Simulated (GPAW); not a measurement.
## Core-hole calculation of the Mg K edge in MgSe (F-43m)

Aim: the near-edge shape at the Mg K edge of MgSe (F-43m), and what the core hole does to it.

Main program and level: GPAW 26.7.0; X-ray absorption from dipole matrix elements to empty bands, plane-wave PAW LDA.

## 1. The starting structure

The structure is cubic, space group F-43m (No. 216). Conventional cell: a = 5.938 Å, b = 5.938 Å, c = 5.938 Å, α = 90.00°, β = 90.00°, γ = 90.00°. Nearest to Se lie 4 Mg at 2.57 Å. Mg has 4 Se at 2.57 Å nearest. Farther neighbours and most contacts between anions are not listed.

Coordinates:

```
Se Mg
1.0
     0.00000    2.96893    2.96893
     2.96893    0.00000    2.96893
     2.96893    2.96893    0.00000
Se Mg
1 1
Direct
  0.75000 0.75000 0.75000
  0.00000 0.00000 0.00000
```

## 2. Ground state of the crystal

A plain self-consistent run shows whether there is a gap, which decides the set-up of the core-hole run.

scf.py

```python
import numpy as np
from ase import Atoms
from ase.parallel import parprint, paropen
from gpaw import GPAW, PW, FermiDirac, Mixer, MixerDif, setup_paths
from gpaw.test import gen
setup_paths.insert(0, '.')
gen('Mg', name='nch1s', xcname='LDA', corehole=(1, 0, 0), write_xml=True)
from gpaw.mpi import world
world.barrier()

atoms = Atoms('SeMg',
    cell=[[0, 2.96892769, 2.96892769],
     [2.96892769, 0, 2.96892769],
     [2.96892769, 2.96892769, 0]],
    scaled_positions=[[0.75, 0.75, 0.75],
     [0, 0, 0]],
    pbc=True)
atoms.calc = calc = GPAW(legacy_gpaw=True, mode=PW(430, force_complex_dtype=True), xc='LDA', setups={1: 'nch1s'},
    kpts={'size': (7, 7, 7), 'gamma': True}, occupations=FermiDirac(0.05),
    charge=0, mixer=Mixer(0.1, 5, 50), maxiter=150,
    convergence={'density': 0.0001, 'eigenstates': 1e-6}, txt='scf.txt')
energy = atoms.get_potential_energy() + calc.get_reference_energy()
ef = calc.get_fermi_level()
out = dict(energy=energy, fermi=ef, forces=atoms.get_forces().tolist())
parprint(f'all-electron energy {energy:.4f} eV, Fermi level {ef:.4f} eV')
ev = np.array([[calc.get_eigenvalues(k, s) for k in range(len(calc.get_ibz_k_points()))] for s in range(calc.get_number_of_spins())])
out['homo'], out['lumo'], out['counts'] = ev[ev < ef].max(), ev[ev > ef].min(), sorted(set((ev < ef).sum((0, 2)).tolist()))
out['filled'] = (ev[:, 0] < ef).sum(1).tolist()
import json
with paropen('out.json', 'w') as f:
    json.dump(out, f)
```

Command:

```sh
$ OMP_NUM_THREADS=1 mpirun -n 4 gpaw python scf.py
```

Numbers of over 12 decimals in the logs are rounded to 6 here.

The log of the run:

```text
Input parameters:
  convergence: {density: 0.0001,
                eigenstates: 1e-06}
  kpts: {gamma: True,
         size: (7, 7, 7)}
  maxiter: 150
  mixer: {backend: pulay,
          beta: 0.1,
          method: separate,
          nmaxold: 5,
          weight: 50}
  mode: {ecut: 430.0,
         force_complex_dtype: True,
         name: pw}
  occupations: {fixmagmom: False,
                name: fermi-dirac,
                width: 0.05}
  setups: {1: nch1s}

Initialize ...

[... PAW data sets ...]

Reference energy: -71444.403657  # eV

Spin-paired calculation

[... convergence settings ...]
Symmetries present (total): 24
  [... symmetry matrices ...]

343 k-points: 7 x 7 x 7 Monkhorst-Pack grid
20 k-points in the irreducible part of the Brillouin zone
       k-points in crystal coordinates                weights
   0:     0.00000000    0.00000000    0.00000000          1/343
   1:     0.14285714    0.14285714    0.00000000          6/343
   2:     0.14285714    0.14285714    0.14285714          8/343
   3:     0.28571429    0.14285714    0.14285714         12/343
   4:     0.28571429    0.28571429    0.00000000          6/343
   5:     0.28571429    0.28571429    0.14285714         24/343
   6:     0.28571429    0.28571429    0.28571429          8/343
   7:     0.42857143   -0.28571429   -0.28571429         12/343
   8:     0.42857143    0.28571429   -0.42857143         48/343
   9:     0.42857143    0.28571429   -0.28571429         24/343
          ...
  19:     0.42857143    0.42857143    0.42857143          8/343

Wave functions: Plane wave expansion
  Cutoff energy: 430.000 eV
  Number of coefficients (min, max): 1046, 1073
  Pulay-stress correction: 0.000000 eV/Ang^3 (de/decut=0.000000)
  Using FFTW library
  Wavefunction extrapolation:
    Improved wavefunction reuse through dual PAW basis

Occupation numbers: Fermi-Dirac:
  width: 0.0500  # eV

Eigensolver
   Davidson(niter=2)

Densities:
  Coarse grid: 21*21*21 grid
  Fine grid: 42*42*42 grid
  Total Charge: 0.000000

Density mixing:
  Method: separate
  Backend: pulay
  Linear mixing parameter: 0.1
  old densities: 5
  Width of damping distribution: 1.1
  Damping of long wavelength oscillations: 50

[... Hamiltonian set-up ...]
Number of atoms: 2
Number of atomic orbitals: 12
Number of bands in calculation: 12
Number of valence electrons: 16
Bands to converge: occupied

... initialized

Initializing position-dependent things.

Density initialized from atomic densities
Creating initial wave functions:
  12 bands from LCAO basis set

                     Se

       Mg

Atomic positions and initial magnetic moments

Positions:
   0 Se     4.453392    4.453392    4.453392    ( 0.0000,  0.0000,  0.0000)
   1 Mg     0.000000    0.000000    0.000000    ( 0.0000,  0.0000,  0.0000)

Unit cell:
           periodic     x           y           z      points  spacing
  1. axis:    yes    0.000000    2.968928    2.968928    21     0.1632
  2. axis:    yes    2.968928    0.000000    2.968928    21     0.1632
  3. axis:    yes    2.968928    2.968928    0.000000    21     0.1632

  Lengths:   4.198698   4.198698   4.198698
  Angles:   60.000000  60.000000  60.000000

Effective grid spacing dv^(1/3) = 0.1781

iter:   1    -8.799729
iter:   2    -8.688614   -1.11  -1.11
iter:   3    -8.490641   -1.27  -1.19
iter:   4    -8.489223   -2.20  -1.58
iter:   5    -8.487275c  -2.85  -1.76
iter:   6    -8.486921c  -3.49  -2.67
iter:   7    -8.486989c  -4.41  -3.10
iter:   8    -8.486859c  -4.85  -2.92
iter:   9    -8.486858c  -5.70  -3.81
iter:  10    -8.486860c  -6.09c -3.76
iter:  11    -8.486859c  -6.57c -3.91
iter:  12    -8.486859c  -7.02c -4.45c

Converged after 12 iterations.

Dipole moment: (3.163882, 3.163882, 3.163882) |e|*Ang

Energy contributions relative to reference atoms: (reference = -71444.403657)

Kinetic:         +9.754940
Potential:       -8.809250
External:        +0.000000
XC:              -9.315472
Entropy (-ST):   -0.000000
Local:           -0.117076
SIC:             +0.000000
--------------------------
Free energy:     -8.486859
Extrapolated:    -8.486859

Showing only first 2 kpts
 Kpt  Band  Eigenvalues  Occupancy
  0     6      1.78633    2.00000
  0     7      1.78633    2.00000
  0     8      4.19863    0.00000
  0     9      8.80265    0.00000

  1     6      1.52785    2.00000
  1     7      1.52785    2.00000
  1     8      5.46537    0.00000
  1     9      8.06037    0.00000

Fermi level: 2.77954

Gap: 2.412 eV
Transition (v -> c):
  (s=0, k=0, n=7, [0.00, 0.00, 0.00]) -> (s=0, k=0, n=8, [0.00, 0.00, 0.00])
No difference between direct/indirect transitions

Forces in eV/Ang:
  0 Se   -0.00000    0.00000    0.00000
  1 Mg    0.00000   -0.00000   -0.00000
Scalar-relativistic atomic LDA calculation for Mg (Magnesium, Z=12)
Core hole in 1s state (1s occupation: 2.0)
450 radial gridpoints.
|------------------------------------------------|
|------------------------------------------------|
[... the atom generator's iteration count ...]

Energy contributions:
-------------------------
Kinetic:     +199.421891
XC:           -15.478236
Potential:   -383.390681
-------------------------
Total:       -199.447026

state      eigenvalue         ekin         rmax
-----------------------------------------------
1s^2.0 :   -46.058148    66.987568        0.085
2s^2.0 :    -2.913890     8.631240        0.548
2p^6.0 :    -1.717103     7.802539        0.477
3s^2.0 :    -0.175717     0.684522        2.514
3p^0.0 :    -0.050476     0.349037        3.500
-----------------------------------------------
(units: Bohr and Hartree)

Generating PAW setup
Kinetic energy of the core from tauc = 134.219440
Cutoffs:
rc(s)=2.060
rc(p)=2.050
rc(d)=1.960
rc(vbar)=2.000
rc(comp)=1.950
rc(nct)=2.060

Kinetic energy of the core states: 133.975135
Charge: 0.0
Core electrons: 2.0
Valence electrons: 10.0
Pseudo-core charge: 0.000000
Shape function alpha=2.630
Pseudo-electron charge 2.915379
state    eigenvalue         norm
--------------------------------
2s(2) :    -2.913890     0.147237
3s(2) :    -0.175717     1.006311
2p(6) :    -1.717103     0.101380
3p(0) :    -0.050476     0.993759
*d    :     0.000000
--------------------------------

Diagonalizing with gridspacing h=0.050

state   all-electron     PAW
-------------------------------
2s:      -2.913890    -2.914469
2p:      -1.717103    -1.717995
*d:                    0.032132
*f:                    0.068122
-------------------------------
all-electron energy -71452.8905 eV, Fermi level 2.7795 eV
```

Run time: 3.4 s. Hardware: 4 MPI ranks of AMD EPYC 9R14 (Zen 4), shared host; peak memory 0.17 GiB.

The mesh shows a gap of 2.41 eV, so the hole is first treated in a charged cell, without the excited electron.

## 3. Spectrum without a core hole, Mg atom 2

Without a hole the spectrum is the empty density of states of the right symmetry on the absorber, weighted by matrix elements. It needs only the small cell and serves as the baseline. The data set with a hole of occupation 0 only carries the core orbital.

The absorber has 4 Se at 2.57 Å (tetrahedral, site symmetry -43m).

xas.py

```python
import numpy as np
from ase import Atoms
from ase.parallel import parprint, paropen
from gpaw import GPAW, PW, FermiDirac, Mixer, MixerDif, setup_paths
from gpaw.test import gen
setup_paths.insert(0, '.')
gen('Mg', name='nch1s', xcname='LDA', corehole=(1, 0, 0), write_xml=True)
from gpaw.mpi import world
world.barrier()

atoms = Atoms('SeMg',
    cell=[[0, 2.96892769, 2.96892769],
     [2.96892769, 0, 2.96892769],
     [2.96892769, 2.96892769, 0]],
    scaled_positions=[[0.75, 0.75, 0.75],
     [0, 0, 0]],
    pbc=True)
atoms.calc = calc = GPAW(legacy_gpaw=True, mode=PW(430, force_complex_dtype=True), xc='LDA', setups={1: 'nch1s'},
    kpts={'size': (7, 7, 7), 'gamma': True}, occupations=FermiDirac(0.02),
    charge=0, mixer=Mixer(0.1, 5, 50), maxiter=150,
    convergence={'density': 0.0001, 'eigenstates': 1e-6}, txt='scf.txt')
energy = atoms.get_potential_energy() + calc.get_reference_energy()
ef = calc.get_fermi_level()
out = dict(energy=energy, fermi=ef, forces=atoms.get_forces().tolist())
parprint(f'all-electron energy {energy:.4f} eV, Fermi level {ef:.4f} eV')
ev = np.array([[calc.get_eigenvalues(k, s) for k in range(len(calc.get_ibz_k_points()))] for s in range(calc.get_number_of_spins())])
out['homo'], out['lumo'], out['counts'] = ev[ev < ef].max(), ev[ev > ef].min(), sorted(set((ev < ef).sum((0, 2)).tolist()))
out['filled'] = (ev[:, 0] < ef).sum(1).tolist()

from ase.units import Ha
from gpaw.xas import dipole_matrix_elements
nb = int(calc.get_number_of_electrons() / 2) + 34
top = nb
nscf = calc.fixed_density(kpts={'size': (7, 7, 7), 'gamma': True},
    convergence={'eigenstates': 1.0}, txt='nscf.txt')
nscf.diagonalize_full_hamiltonian(nbands=nb)
cell = atoms.cell.array
ops = [cell.T @ U.T @ np.linalg.inv(cell.T) for U in nscf.wfs.kd.symmetry.op_scc]
filled = [8]  # bands filled in the ground state, by spin
E = np.arange(-25, 34, 0.1)
fwhm = np.interp(E, [4, 25], [0.9, 3.5])
Y, X, zero, highest = 0, 0, 1e9, 1e9
for spin in range(nscf.get_number_of_spins()):
    wfs = nscf.wfs
    mine = wfs.bd.get_slice()  # this rank's bands
    A = dipole_matrix_elements(wfs.setups[1])
    eps = np.zeros((wfs.kd.nibzkpts, nb))
    d = np.zeros((3, A.shape[1], wfs.kd.nibzkpts, nb), complex)
    for kpt in wfs.kpt_u:
        if kpt.s == spin and 1 in kpt.P_ani:
            eps[kpt.k, mine] = kpt.eps_n * Ha
            d[:, :, kpt.k, mine] = (kpt.weight * wfs.nspins / 2) ** 0.5 * np.inner(A, kpt.P_ani[1])
    world.sum(eps)
    world.sum(d)
    T = np.einsum('amkn,bmkn->abkn', d, d.conj()).real
    T = sum(np.einsum('ai,ijkn,bj->abkn', R, T, R) for R in ops) / len(ops)
    empty = np.ones_like(eps, bool) & (np.arange(nb) >= filled[spin])
    zero, highest = min(zero, eps[empty].min()), min(highest, eps[:, top - 1].min())
    lines = [(eps, T, empty)] if spin == 0 else lines + [(eps, T, empty)]
for eps, T, empty in lines:
    f = np.einsum('aakn->akn', T).reshape(3, -1)
    x = eps.ravel() - zero
    w = np.interp(x, E, fwhm) / 2.35482
    g = np.exp(-0.5 * ((E[:, None] - x) / w) ** 2) / (w * (2 * np.pi) ** 0.5)
    Y = Y + (f * empty.ravel()) @ g.T
    X = X + (f * ~empty.ravel()) @ g.T
out.update(E=E.round(2).tolist(), xas=Y.tolist(), xes=X.tolist(), zero=zero, valid=highest - zero, nk=len(eps), nb=nb)
for i in range(0, len(E), 10):
    parprint(f'{E[i]:7.2f}', *(f'{v:10.3e}' for v in Y[:, i]))
import json
with paropen('out.json', 'w') as f:
    json.dump(out, f)
```

Command:

```sh
$ OMP_NUM_THREADS=1 mpirun -n 4 gpaw python xas.py
```

The log of the run:

```text
Input parameters:
  convergence: {density: 0.0001,
                eigenstates: 1e-06}
  kpts: {gamma: True,
         size: (7, 7, 7)}
  maxiter: 150
  mixer: {backend: pulay,
          beta: 0.1,
          method: separate,
          nmaxold: 5,
          weight: 50}
  mode: {ecut: 430.0,
         force_complex_dtype: True,
         name: pw}
  occupations: {fixmagmom: False,
                name: fermi-dirac,
[...]
*d    :     0.000000
--------------------------------

Diagonalizing with gridspacing h=0.050

state   all-electron     PAW
-------------------------------
2s:      -2.913890    -2.914469
2p:      -1.717103    -1.717995
*d:                    0.032132
*f:                    0.068122
-------------------------------
all-electron energy -71452.8905 eV, Fermi level 2.4795 eV
[...]
32.00  7.004e-06  7.004e-06  7.004e-06
  33.00  6.828e-06  6.828e-06  6.828e-06
[key lines of the parts left out:]
Converged after 12 iterations.
Dipole moment: (3.163882, 3.163882, 3.163882) |e|*Ang
Free energy:     -8.486859
Fermi level: 2.47954
```

Run time: 9.2 s. Hardware: 4 MPI ranks; peak memory 0.3 GiB; 36 s of CPU time.

The Mg K spectrum, Mg atom 2, no core hole (energy from the lowest empty level; intensity scaled to a mean of 1 over the first 20 eV):

```
E (eV)  intensity
  -2.0       0.00
  -1.5       0.00
  -1.0       0.00
  -0.5       0.00
   0.0       0.00
   0.5       0.03
   1.0       0.12
   1.5       0.35
   2.0       0.61
   2.5       0.61
   3.0       0.51
   3.5       0.72
   4.0       0.99
   4.5       1.50
   5.0       2.09
   5.5       1.76
   6.0       1.29
   6.5       1.08
   7.0       1.01
   7.5       1.19
   8.0       1.39
   8.5       1.28
   9.0       1.05
   9.5       0.86
  10.0       0.75
  10.5       0.80
  11.0       1.08
  11.5       1.43
  12.0       1.57
  12.5       1.42
  13.0       1.13
  13.5       0.91
  14.0       0.85
  14.5       0.91
  15.0       1.00
  15.5       1.05
  16.0       1.04
  16.5       1.01
  17.0       0.99
  17.5       1.00
  18.0       1.02
  18.5       1.03
  19.0       1.01
  19.5       0.97
  20.0       0.92
  20.5       0.89
  21.0       0.87
  21.5       0.87
  22.0       0.88
  22.5       0.88
  23.0       0.86
  23.5       0.84
  24.0       0.80
  24.5       0.76
  25.0       0.72
  25.5       0.69
  26.0       0.67
  26.5       0.66
  27.0       0.66
  27.5       0.67
  28.0       0.69
  28.5       0.72
  29.0       0.75
  29.5       0.78
  30.0       0.80
  30.5       0.81
  31.0       0.80
  31.5       0.78
  32.0       0.76
```

Main maxima below 24 eV (height): 2.2 eV (0.64), 5.1 eV (2.10), 8.1 eV (1.39), 12.0 eV (1.57), 15.7 eV (1.05) and 18.5 eV (1.03). A K edge sees empty p states on the absorber.

The same matrix elements for filled bands give the Mg K emission of Mg atom 2 (ground-state approximation; energy from the lowest empty level, largest value 1):

```
E (eV)  emission
-24.00      0.00
-23.25      0.00
-22.50      0.00
-21.75      0.00
-21.00      0.00
-20.25      0.00
-19.50      0.00
-18.75      0.00
-18.00      0.00
-17.25      0.00
-16.50      0.00
-15.75      0.00
-15.00      0.00
-14.25      0.03
-13.50      0.19
-12.75      0.04
-12.00      0.00
-11.25      0.00
-10.50      0.00
 -9.75      0.00
 -9.00      0.00
 -8.25      0.00
 -7.50      0.00
 -6.75      0.00
 -6.00      0.04
 -5.25      0.22
 -4.50      0.32
 -3.75      0.80
 -3.00      0.90
 -2.25      0.18
 -1.50      0.00
 -0.75      0.00
  0.00      0.00
  0.75      0.00
  1.50      0.00
  2.25      0.00
  3.00      0.00
```

Emission maxima: -13.4 eV (0.20) and -3.2 eV (1.00).

## 4. Reference energy of the supercell

The photon energy needs a difference of total energies, so the cell and mesh of the coming hole run are first run without a hole.

scf.py, as its differences from that of step 2:

```diff
@@ -10,11 +10,17 @@
 
-atoms = Atoms('SeMg',
-    cell=[[0, 2.96892769, 2.96892769],
-     [2.96892769, 0, 2.96892769],
-     [2.96892769, 2.96892769, 0]],
+atoms = Atoms('Se4Mg4',
+    cell=[[0, 0, 5.93785539],
+     [5.93785539, 0, 0],
+     [0, 5.93785539, 0]],
     scaled_positions=[[0.75, 0.75, 0.75],
-     [0, 0, 0]],
+     [0.75, 0.25, 0.25],
+     [0.25, 0.25, 0.75],
+     [0.25, 0.75, 0.25],
+     [0, 0, 0],
+     [0, 0.5, 0.5],
+     [0.5, 0.5, 0],
+     [0.5, 0, 0.5]],
     pbc=True)
-atoms.calc = calc = GPAW(legacy_gpaw=True, mode=PW(430, force_complex_dtype=True), xc='LDA', setups={1: 'nch1s'},
-    kpts={'size': (7, 7, 7), 'gamma': True}, occupations=FermiDirac(0.05),
+atoms.calc = calc = GPAW(legacy_gpaw=True, mode=PW(430, force_complex_dtype=True), xc='LDA', setups={4: 'nch1s'},
+    kpts={'size': (3, 3, 3), 'gamma': True}, occupations=FermiDirac(0.02),
     charge=0, mixer=Mixer(0.1, 5, 50), maxiter=150,
```

Command:

```sh
$ OMP_NUM_THREADS=1 mpirun -n 4 gpaw python scf.py
```

The log of the run:

```text
Input parameters:
  convergence: {density: 0.0001,
                eigenstates: 1e-06}
  kpts: {gamma: True,
         size: (3, 3, 3)}
  maxiter: 150
  mixer: {backend: pulay,
          beta: 0.1,
          method: separate,
          nmaxold: 5,
          weight: 50}
  mode: {ecut: 430.0,
         force_complex_dtype: True,
         name: pw}
  occupations: {fixmagmom: False,
                name: fermi-dirac,
[...]
2s(2) :    -2.913890     0.147237
3s(2) :    -0.175717     1.006311
2p(6) :    -1.717103     0.101380
3p(0) :    -0.050476     0.993759
*d    :     0.000000
--------------------------------

Diagonalizing with gridspacing h=0.050

state   all-electron     PAW
-------------------------------
2s:      -2.913890    -2.914469
2p:      -1.717103    -1.717995
*d:                    0.032132
*f:                    0.068122
-------------------------------
all-electron energy -285811.5563 eV, Fermi level 2.4795 eV
[key lines of the parts left out:]
Converged after 13 iterations.
Dipole moment: (0.000000, -0.000000, -0.000000) |e|*Ang
Free energy:    -33.941638
Fermi level: 2.47954
```

It took 5.5 s on 4 MPI ranks; peak memory 0.23 GiB.

Reference energy: -285811.556 eV with the cores included.

[end of part 1 of 2]

[Banner, clock and machine lines of the logs are left out without a mark of their own.]

[Logs are printed without paths, hosts, clocks, repeated set-up lines and the standing remarks that a program may print on its own settings, such as how far it seeks lower states.]

[Hosts, paths, dates, database ids (printed as entryN), source tags and the programs' standing remarks are cut or masked in the printed files.]

[Lists of maxima count a maximum above −3 eV only where it reaches 4 % of the highest in the window and stands out from its surroundings by 2 % of it (1.5 % where it reaches 55 %); shoulders and weaker maxima are passed over, and of the rest the first, up to two pre-edge ones and the few strongest are named.]
